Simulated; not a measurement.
# Calculated records

Some values are withheld and marked by numbers in brackets.

**The (111) face of bcc Be (18-atom slab): surface electronic structure**

The cell holds 18 atoms: 18 Be. Cell: a = 3.544 Å, b = 3.544 Å, c = 26.299 Å, α = 90.0°, β = 90.0°, γ = 60.0°. It derives from Be. How the cell was made: stoichiometric; both faces alike.; then relaxed. Regions: L1, 1 atom (1 Be); L2, 1 atom (1 Be); L3, 1 atom (1 Be); mid, 4 atoms (4 Be); rest, 11 atoms (11 Be). Vacuum lies along c.

```yaml
method: DFT, PBEsol, plane-wave PAW, default files, scalar-relativistic
program: unnamed code
settings_of_one_run: cutoff 420 eV, 12×12×1 k-mesh, Fermi-Dirac occupations, smearing width 0.05 eV, photon energies (21.2, 150, 900, 1486.7, 5950) eV, gaussian fwhm 0.45 eV, lorentzian fwhm at zero 0.2 eV, lorentzian slope 0.03 eV per eV, sample temperature 20 K, light linear, emission gaussian fwhm 0.8 eV, DOS method Gaussian, spectral half width 0.15 eV, supercell matrix ([1, 0, 0], [0, 1, 0], [0, 0, 1]), paw
cost: 3 runs, 68 s in all on 2 threads of Arm Neoverse V1, shared host (the runs of this entry)
notes: The program’s warnings: xc potential rough in thin density.
work_function: [1]
states_held_at_the_top: -1.01 eV at K (42 % on each face); -1.23 eV at K (41 % on each face); 1.69 eV at M (36 % on each face)
```

**Question.** What are the withheld values?

[1] work function (Be): 3.97 eV. The Fermi level of the (111) face of bcc Be (18-atom slab) lies 3.97 eV below the vacuum.

[Logs are printed without paths, hosts, clocks, repeated set-up lines and the standing remarks that a program may print on its own settings, such as how far it seeks lower states.]

[Hosts, paths, dates, database ids (printed as entryN), source tags and the programs' standing remarks are cut or masked in the printed files.]

[Maps of the electrostatic potential energy from the program leave out the sawtooth potential of an applied field or a dipole correction, so their vacuum need not be flat; work functions include it.]
